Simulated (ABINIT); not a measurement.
# Te2W (P6_3/mmc): a self-consistent loop beyond G0W0, cycle by cycle, part 2 of 3

Aim: iterate the self-energy on Te2W (P6_3/mmc) and follow the gap from cycle to cycle.

ABINIT 10.8.3; PBEsol and many-body steps on it, plane waves. Known limits of the many-body steps: not at the basis limit; mesh may overstate the screening; no spin-orbit coupling; coarse k mesh.

So far. Step 4 (G0W0): The gap on the mesh goes from 0.94 eV to 1.44 eV, a correction of +0.50 eV. Step 5 (QSGW, cycle 1): Against G0W0 in ABINIT (3×3×1 mesh, 185 bands, screening to 108.8 eV, Godby-Needs plasmon pole), the gap moves by +0.146 eV.

**6. Screening, 3×3×1 mesh, 185 bands, screening to 108.8 eV**

This step: RPA screening on PBEsol, plane waves, norm-conserving pseudopotentials.

File run.abi:

```
acell 3*1.0 Angstrom
rprim 
  3.561546647824 -0.000000000006 0.000000000000
  -1.780773323907 3.084389873782 0.000000000000
  0.000000000000 0.000000000000 14.847225700000
ntypat 2
znucl 52 74
natom 6
typat 1 1 1 1 2 2
xred 
  0.333333333333 0.666666666667 0.870815100000
  0.666666666667 0.333333333333 0.129184900000
  0.666666666667 0.333333333333 0.370815100000
  0.333333333333 0.666666666667 0.629184900000
  0.333333333333 0.666666666667 0.250000000000
  0.666666666667 0.333333333333 0.750000000000
pp_dirpath "pseudos"
pseudos "Te.upf, W.upf"
ecut 58
ngkpt 3 3 1
nshiftk 1
shiftk 0 0 0
kptopt 1
chksymbreak 0
istwfk *1
occopt 1
irdwfk 1
optdriver 3
nband 185
ecuteps 4
inclvkb 2
awtr 1
symchi 1
gwcalctyp 28
mbpt_sciss 0.604 eV
nqptdm 1
qptdm 
  0 0 0
indata_prefix "in"
outdata_prefix "out"
tmpdata_prefix "tmp"
```

Command:

```console
> OMP_NUM_THREADS=1 mpirun -n 4 abinit run.abi > log
```

Output:

```text
.Version 10.8.3 of ABINIT. v10.8.2 released Aug 2026.

 Symmetries : space group P6_3/m m c (#194); Bravais hP (primitive hexag.)
[... echo of the input left out ...]
== DATASET  1 ==================================================================
-   mpi_nproc: 4, omp_nthreads: 1 (-1 if OMP is not activated)

--- !DatasetInfo
iteration_state: {dtset: 1, }
dimensions: {natom: 6, nkpt: 3, mband: 185, nsppol: 1, nspinor: 1, nspden: 1, mpw: 23257, }
cutoff_energies: {ecut:  58.0, pawecutdg:  -1.0, }
electrons: {nelect:   1.24000000E+02, charge:   0.00000000E+00, occopt:   1.00000000E+00, tsmear:   1.00000000E-02, }

 SCREENING: Calculation of the susceptibility and dielectric matrices

 Based on a program developped by R.W. Godby, V. Olevano, G. Onida, and L. Reining.
 Incorporated in ABINIT by V. Olevano, G.-M. Rignanese, and M. Torrent.
.Using double precision arithmetic ; gwpc =  8

[... cell and pseudopotentials left out ...]
--------------------------------------------------------------------------------

 ==== K-mesh for the wavefunctions ====
 Number of points in the irreducible wedge :     3
[... list of points left out ...]
 Together with 24 symmetry operations and time-reversal symmetry
 yields     9 points in the full Brillouin Zone.

 ==== Q-mesh for the screening function ====
 Number of points in the irreducible wedge :     3
[... list of points left out ...]
 Together with 24 symmetry operations and time-reversal symmetry
 yields     9 points in the full Brillouin Zone.

 setmesh: FFT mesh size selected  =    32x   32x  128
          total number of points  =       131072

 vcoul_init : cutoff-mode = AUXILIARY_FUNCTION
 q-points for optical limit:   1
     1)      0.000010    0.000020    0.000030

 Dielectric matrix will be calculated only for some
 selected q points provided by the user through the input variables
 nqptdm and qptdm

- screening: taking advantage of time-reversal symmetry
- Maximum band index for partially occupied states nbvw = 62
- Remaining bands to be divided among processors   nbcw = 123
- Number of bands treated by each node ~30

 rdqps: reading QP wavefunctions of the previous step
        looking for file in_QPS
 file not found, 1st iteration initialized with KS eigenelements

 screening : performing a first self-consistency
 update of the energies in W by a scissor operator
 applying a scissor operator of [eV] :   0.604

 Number of electrons calculated from density =  124.0000; Expected =  124.0000
 average of density, n =  0.112661
 r_s =    1.2844
 omega_plasma =   32.3774 [eV]

 calculating chi0 at frequencies [eV] :
  1    0.000000E+00    0.000000E+00
  2    0.000000E+00    3.237737E+01

--------------------------------------------------------------------------------
  q-point number  1        q = ( 0.000000, 0.000000, 0.000000) [r.l.u.]
--------------------------------------------------------------------------------
[... chi0 elements left out ...]
 For q-point:  0.000010 0.000020 0.000030
  dielectric constant =  20.6516
  dielectric constant without local fields =  22.8966

  Average fulfillment of the sum rule on Im[epsilon] for q-point    1 :     53.23  [%]
[... wings left out ...]
== END DATASET(S) ==============================================================
================================================================================

 -outvars: echo values of variables after computation  --------
           etotal      0.0000000000E+00
            nband         185
             nkpt           3
          spgroup         194
 [... the other variables as echoed above ...]

 Calculation completed.
```

Run time: 3.3 min. Hardware: 4 MPI ranks of Intel Xeon Platinum 8488C (Sapphire Rapids), shared host; peak memory 4.2 GiB.

Numbers from this step:

- ε∞ with local fields, on this mesh, along the program's q direction: 20.65
- the same without local fields: 22.90
- plasma frequency: 32.38 eV
- plane waves in the screening matrix: 379

This screening uses the functional's bands under a rigid shift, the mean opening of the cycle before.

**7. Screening, 3×3×1 mesh, 185 bands, screening to 108.8 eV**

This step: RPA screening on PBEsol from quasiparticle energies and orbitals, plane waves, norm-conserving pseudopotentials.

run.abi: that of step 6 with these lines changed.

```diff
@@ -33,7 +33,8 @@
 symchi 1
+irdqps 1
 gwcalctyp 28
-mbpt_sciss 0.604 eV
-nqptdm 1
+nqptdm 2
 qptdm 
-  0 0 0
+  0.3333333333 0.0000000000 0.0000000000
+  0.3333333333 0.3333333333 0.0000000000
 indata_prefix "in"
```

File mrgscr.stdin:

```
2
merged
q0_SCR
out_SCR
1
```

Command:

```console
> OMP_NUM_THREADS=1 mpirun -n 4 abinit run.abi > log; mrgscr < mrgscr.stdin
```

Output:

```text
.Version 10.8.3 of ABINIT. v10.8.2 released Aug 2026.

 Symmetries : space group P6_3/m m c (#194); Bravais hP (primitive hexag.)
[... echo of the input left out ...]
== DATASET  1 ==================================================================
-   mpi_nproc: 4, omp_nthreads: 1 (-1 if OMP is not activated)

--- !DatasetInfo
iteration_state: {dtset: 1, }
dimensions: {natom: 6, nkpt: 3, mband: 185, nsppol: 1, nspinor: 1, nspden: 1, mpw: 23257, }
cutoff_energies: {ecut:  58.0, pawecutdg:  -1.0, }
[...]
q-point number  2        q = ( 0.333333, 0.333333, 0.000000) [r.l.u.]
--------------------------------------------------------------------------------
[... chi0 elements left out ...]
  Average fulfillment of the sum rule on Im[epsilon] for q-point    3 :     45.15  [%]

== END DATASET(S) ==============================================================
================================================================================

 -outvars: echo values of variables after computation  --------
           etotal      0.0000000000E+00
            nband         185
             nkpt           3
          spgroup         194
 [... the other variables as echoed above ...]

 Calculation completed.
```

Elapsed: 65 s, on 4 MPI ranks; peak memory 3.2 GiB; 4.3 min of CPU time.

This step gave:

- plasma frequency: 32.38 eV
- plane waves in the screening matrix: 379

This screening reads the quasiparticle levels of the cycle before.

**8. QSGW, cycle 2**

The corrected levels of the last cycle go back in.

This step: QSGW on PBEsol, plane waves, norm-conserving pseudopotentials.

run.abi: that of step 7 with these lines changed.

```diff
@@ -27,14 +27,21 @@
 irdwfk 1
-optdriver 3
+optdriver 4
 nband 185
-ecuteps 4
-inclvkb 2
-awtr 1
-symchi 1
-irdqps 1
 gwcalctyp 28
-nqptdm 2
-qptdm 
+ecutsigx 58
+symsigma 0
+nkptgw 3
+kptgw 
+  0.0000000000 0.0000000000 0.0000000000
   0.3333333333 0.0000000000 0.0000000000
   0.3333333333 0.3333333333 0.0000000000
+bdgw 
+  49 68
+  49 68
+  49 68
+ecuteps 4
+irdscr 1
+ppmodel 1
+irdqps 1
+rhoqpmix 0.3
 indata_prefix "in"
```

Command:

```console
> OMP_NUM_THREADS=1 mpirun -n 4 abinit run.abi > log
```

Output:

```text
.Version 10.8.3 of ABINIT. v10.8.2 released Aug 2026.

 Symmetries : space group P6_3/m m c (#194); Bravais hP (primitive hexag.)
[... echo of the input left out ...]
== DATASET  1 ==================================================================
-   mpi_nproc: 4, omp_nthreads: 1 (-1 if OMP is not activated)

--- !DatasetInfo
iteration_state: {dtset: 1, }
dimensions: {natom: 6, nkpt: 3, mband: 185, nsppol: 1, nspinor: 1, nspden: 1, mpw: 23257, }
cutoff_energies: {ecut:  58.0, pawecutdg:  -1.0, }
[...]
Convergence of QP corrections
 >>>>> For spin  1 <<<<<
.  kptgw no:  1; Maximum DeltaE = (   0.000   0.000) for band index:  6
.  kptgw no:  2; Maximum DeltaE = (   0.000   0.000) for band index: 18
.  kptgw no:  3; Maximum DeltaE = (  -0.058  -0.000) for band index: 16

== END DATASET(S) ==============================================================
================================================================================

 -outvars: echo values of variables after computation  --------
           etotal      0.0000000000E+00
            nband         185
             nkpt           3
          spgroup         194
 [... the other variables as echoed above ...]

 Calculation completed.
```

Run time: 3.2 min. Hardware: 4 MPI ranks; peak memory 3.9 GiB.

This step gave:

```yaml
quasiparticle_gap_on_the_points_computed: 1.388 eV
gap_of_the_density_functional_on_the_mesh: 0.9402 eV
k_of_the_valence_top: 0, 0, 0
k_of_the_conduction_bottom: 0.3333, 0.3333, 0
least_direct_quasiparticle_gap_on_the_computed_points: 1.474 eV
```

Against the cycle before, the gap moves by −0.196 eV.

**9. Screening, 3×3×1 mesh, 185 bands, screening to 108.8 eV**

This step: RPA screening on PBEsol, plane waves, norm-conserving pseudopotentials.

run.abi: that of step 8 with these lines changed.

```diff
@@ -27,21 +27,13 @@
 irdwfk 1
-optdriver 4
+optdriver 3
 nband 185
+ecuteps 4
+inclvkb 2
+awtr 1
+symchi 1
 gwcalctyp 28
-ecutsigx 58
-symsigma 0
-nkptgw 3
-kptgw 
-  0.0000000000 0.0000000000 0.0000000000
-  0.3333333333 0.0000000000 0.0000000000
-  0.3333333333 0.3333333333 0.0000000000
-bdgw 
-  49 68
-  49 68
-  49 68
-ecuteps 4
-irdscr 1
-ppmodel 1
-irdqps 1
-rhoqpmix 0.3
+mbpt_sciss 0.587 eV
+nqptdm 1
+qptdm 
+  0 0 0
 indata_prefix "in"
```

Output:

```text
.Version 10.8.3 of ABINIT. v10.8.2 released Aug 2026.

 Symmetries : space group P6_3/m m c (#194); Bravais hP (primitive hexag.)
[... echo of the input left out ...]
== DATASET  1 ==================================================================
-   mpi_nproc: 4, omp_nthreads: 1 (-1 if OMP is not activated)

--- !DatasetInfo
iteration_state: {dtset: 1, }
dimensions: {natom: 6, nkpt: 3, mband: 185, nsppol: 1, nspinor: 1, nspden: 1, mpw: 23257, }
cutoff_energies: {ecut:  58.0, pawecutdg:  -1.0, }
[...]
[... chi0 elements left out ...]
 For q-point:  0.000010 0.000020 0.000030
  dielectric constant =  20.7885
  dielectric constant without local fields =  23.0669

  Average fulfillment of the sum rule on Im[epsilon] for q-point    1 :     53.17  [%]
[... wings left out ...]
== END DATASET(S) ==============================================================
================================================================================

 -outvars: echo values of variables after computation  --------
           etotal      0.0000000000E+00
            nband         185
             nkpt           3
          spgroup         194
 [... the other variables as echoed above ...]

 Calculation completed.
```

Wall time 3.4 min (4 MPI ranks); peak memory 4.2 GiB; 13 min of CPU time.

Numbers from this step:

```yaml
eps_infinity_with_local_fields_on_this_mesh_along_the_program_s_q_direction: 20.79
the_same_without_local_fields: 23.07
plasma_frequency: 32.38 eV
plane_waves_in_the_screening_matrix: 379
```

This screening uses the functional's bands under a rigid shift, the mean opening of the cycle before.

**10. Screening, 3×3×1 mesh, 185 bands, screening to 108.8 eV**

This step: RPA screening on PBEsol from quasiparticle energies and orbitals, plane waves, norm-conserving pseudopotentials.

run.abi: that of step 9 with these lines changed.

```diff
@@ -33,7 +33,8 @@
 symchi 1
+irdqps 1
 gwcalctyp 28
-mbpt_sciss 0.587 eV
-nqptdm 1
+nqptdm 2
 qptdm 
-  0 0 0
+  0.3333333333 0.0000000000 0.0000000000
+  0.3333333333 0.3333333333 0.0000000000
 indata_prefix "in"
```

mrgscr.stdin is that of step 7.

Command:

```console
> OMP_NUM_THREADS=1 mpirun -n 4 abinit run.abi > log; mrgscr < mrgscr.stdin
```

Output:

```text
.Version 10.8.3 of ABINIT. v10.8.2 released Aug 2026.

 Symmetries : space group P6_3/m m c (#194); Bravais hP (primitive hexag.)
[... echo of the input left out ...]
== DATASET  1 ==================================================================
-   mpi_nproc: 4, omp_nthreads: 1 (-1 if OMP is not activated)

--- !DatasetInfo
iteration_state: {dtset: 1, }
dimensions: {natom: 6, nkpt: 3, mband: 185, nsppol: 1, nspinor: 1, nspden: 1, mpw: 23257, }
cutoff_energies: {ecut:  58.0, pawecutdg:  -1.0, }
[...]
q-point number  2        q = ( 0.333333, 0.333333, 0.000000) [r.l.u.]
--------------------------------------------------------------------------------
[... chi0 elements left out ...]
  Average fulfillment of the sum rule on Im[epsilon] for q-point    3 :     45.28  [%]

== END DATASET(S) ==============================================================
================================================================================

 -outvars: echo values of variables after computation  --------
           etotal      0.0000000000E+00
            nband         185
             nkpt           3
          spgroup         194
 [... the other variables as echoed above ...]

 Calculation completed.
```

It took 59 s on 4 MPI ranks; peak memory 3.2 GiB.

This step gave:

```
plasma frequency                    : 32.38 eV
plane waves in the screening matrix : 379
```

This screening reads the quasiparticle levels of the cycle before.

**11. QSGW, cycle 3**

This step: QSGW on PBEsol, plane waves, norm-conserving pseudopotentials.

run.abi: that of step 10 with these lines changed.

```diff
@@ -27,14 +27,21 @@
 irdwfk 1
-optdriver 3
+optdriver 4
 nband 185
-ecuteps 4
-inclvkb 2
-awtr 1
-symchi 1
-irdqps 1
 gwcalctyp 28
-nqptdm 2
-qptdm 
+ecutsigx 58
+symsigma 0
+nkptgw 3
+kptgw 
+  0.0000000000 0.0000000000 0.0000000000
   0.3333333333 0.0000000000 0.0000000000
   0.3333333333 0.3333333333 0.0000000000
+bdgw 
+  49 68
+  49 68
+  49 68
+ecuteps 4
+irdscr 1
+ppmodel 1
+irdqps 1
+rhoqpmix 0.3
 indata_prefix "in"
```

Command:

```console
> OMP_NUM_THREADS=1 mpirun -n 4 abinit run.abi > log
```

Output:

```text
.Version 10.8.3 of ABINIT. v10.8.2 released Aug 2026.

 Symmetries : space group P6_3/m m c (#194); Bravais hP (primitive hexag.)
[... echo of the input left out ...]
== DATASET  1 ==================================================================
-   mpi_nproc: 4, omp_nthreads: 1 (-1 if OMP is not activated)

--- !DatasetInfo
iteration_state: {dtset: 1, }
dimensions: {natom: 6, nkpt: 3, mband: 185, nsppol: 1, nspinor: 1, nspden: 1, mpw: 23257, }
cutoff_energies: {ecut:  58.0, pawecutdg:  -1.0, }
[...]
Convergence of QP corrections
 >>>>> For spin  1 <<<<<
.  kptgw no:  1; Maximum DeltaE = (   0.000   0.000) for band index:  8
.  kptgw no:  2; Maximum DeltaE = (   0.000   0.000) for band index:  5
.  kptgw no:  3; Maximum DeltaE = (   0.000   0.000) for band index:  6

== END DATASET(S) ==============================================================
================================================================================

 -outvars: echo values of variables after computation  --------
           etotal      0.0000000000E+00
            nband         185
             nkpt           3
          spgroup         194
 [... the other variables as echoed above ...]

 Calculation completed.
```

Run time: 2.9 min. Hardware: 4 MPI ranks; peak memory 3.9 GiB.

Numbers from this step:

```yaml
quasiparticle_gap_on_the_points_computed: 1.380 eV
gap_of_the_density_functional_on_the_mesh: 0.9402 eV
k_of_the_valence_top: 0, 0, 0
k_of_the_conduction_bottom: 0.3333, 0.3333, 0
least_direct_quasiparticle_gap_on_the_computed_points: 1.468 eV
```

Against the cycle before, the gap moves by −0.008 eV.

**12. Screening, 3×3×1 mesh, 185 bands, screening to 108.8 eV**

This step: RPA screening on PBEsol, plane waves, norm-conserving pseudopotentials.

run.abi: that of step 11 with these lines changed.

```diff
@@ -27,21 +27,13 @@
 irdwfk 1
-optdriver 4
+optdriver 3
 nband 185
+ecuteps 4
+inclvkb 2
+awtr 1
+symchi 1
 gwcalctyp 28
-ecutsigx 58
-symsigma 0
-nkptgw 3
-kptgw 
-  0.0000000000 0.0000000000 0.0000000000
-  0.3333333333 0.0000000000 0.0000000000
-  0.3333333333 0.3333333333 0.0000000000
-bdgw 
-  49 68
-  49 68
-  49 68
-ecuteps 4
-irdscr 1
-ppmodel 1
-irdqps 1
-rhoqpmix 0.3
+mbpt_sciss 0.592 eV
+nqptdm 1
+qptdm 
+  0 0 0
 indata_prefix "in"
```

Output:

```text
.Version 10.8.3 of ABINIT. v10.8.2 released Aug 2026.

 Symmetries : space group P6_3/m m c (#194); Bravais hP (primitive hexag.)
[... echo of the input left out ...]
== DATASET  1 ==================================================================
-   mpi_nproc: 4, omp_nthreads: 1 (-1 if OMP is not activated)

--- !DatasetInfo
iteration_state: {dtset: 1, }
dimensions: {natom: 6, nkpt: 3, mband: 185, nsppol: 1, nspinor: 1, nspden: 1, mpw: 23257, }
cutoff_energies: {ecut:  58.0, pawecutdg:  -1.0, }
[...]
[... chi0 elements left out ...]
 For q-point:  0.000010 0.000020 0.000030
  dielectric constant =  20.7480
  dielectric constant without local fields =  23.0165

  Average fulfillment of the sum rule on Im[epsilon] for q-point    1 :     53.18  [%]
[... wings left out ...]
== END DATASET(S) ==============================================================
================================================================================

 -outvars: echo values of variables after computation  --------
           etotal      0.0000000000E+00
            nband         185
             nkpt           3
          spgroup         194
 [... the other variables as echoed above ...]

 Calculation completed.
```

Wall time 3.2 min (4 MPI ranks); peak memory 4.2 GiB; 13 min of CPU time.

This step gave:

```
ε∞ with local fields, on this mesh, along the program's q direction : 20.75
the same without local fields                                       : 23.02
plasma frequency                                                    : 32.38 eV
plane waves in the screening matrix                                 : 379
```

This screening uses the functional's bands under a rigid shift, the mean opening of the cycle before.

**13. Screening, 3×3×1 mesh, 185 bands, screening to 108.8 eV**

This step: RPA screening on PBEsol from quasiparticle energies and orbitals, plane waves, norm-conserving pseudopotentials.

run.abi: that of step 12 with these lines changed.

```diff
@@ -33,7 +33,8 @@
 symchi 1
+irdqps 1
 gwcalctyp 28
-mbpt_sciss 0.592 eV
-nqptdm 1
+nqptdm 2
 qptdm 
-  0 0 0
+  0.3333333333 0.0000000000 0.0000000000
+  0.3333333333 0.3333333333 0.0000000000
 indata_prefix "in"
```

mrgscr.stdin is that of step 10.

Command:

```console
> OMP_NUM_THREADS=1 mpirun -n 4 abinit run.abi > log; mrgscr < mrgscr.stdin
```

Output:

```text
.Version 10.8.3 of ABINIT. v10.8.2 released Aug 2026.

 Symmetries : space group P6_3/m m c (#194); Bravais hP (primitive hexag.)
[... echo of the input left out ...]
== DATASET  1 ==================================================================
-   mpi_nproc: 4, omp_nthreads: 1 (-1 if OMP is not activated)

--- !DatasetInfo
iteration_state: {dtset: 1, }
dimensions: {natom: 6, nkpt: 3, mband: 185, nsppol: 1, nspinor: 1, nspden: 1, mpw: 23257, }
cutoff_energies: {ecut:  58.0, pawecutdg:  -1.0, }
[...]
q-point number  2        q = ( 0.333333, 0.333333, 0.000000) [r.l.u.]
--------------------------------------------------------------------------------
[... chi0 elements left out ...]
  Average fulfillment of the sum rule on Im[epsilon] for q-point    3 :     45.25  [%]

== END DATASET(S) ==============================================================
================================================================================

 -outvars: echo values of variables after computation  --------
           etotal      0.0000000000E+00
            nband         185
             nkpt           3
          spgroup         194
 [... the other variables as echoed above ...]

 Calculation completed.
```

Wall time 52 s (4 MPI ranks); peak memory 3.2 GiB.

Numbers from this step:

```
plasma frequency                    : 32.38 eV
plane waves in the screening matrix : 379
```

This screening reads the quasiparticle levels of the cycle before.

[end of part 2 of 3]

[Paths, hosts, dates, memory and timing lines, banners, echoed tables and standing remarks are left out of the program output.]

[Logs are printed without paths, hosts, clocks, repeated set-up lines and the standing remarks that a program may print on its own settings, such as how far it seeks lower states.]

[Runs of the session that timed out or met a known fault of the program may be left out.]

[Hosts, paths, dates, database ids (printed as entryN), source tags and the programs' standing remarks are cut or masked in the printed files.]

[G0W0 gaps are taken among the corrected bands and points alone; a level outside them can change the order at an edge.]

[Where the unnamed code stands beside ABINIT at settings called matched, ABINIT's density can come from a denser mesh and the files from another edition; pairs whose starting gaps differed by over 0.03 eV were left out, so agreement reads better than it is.]
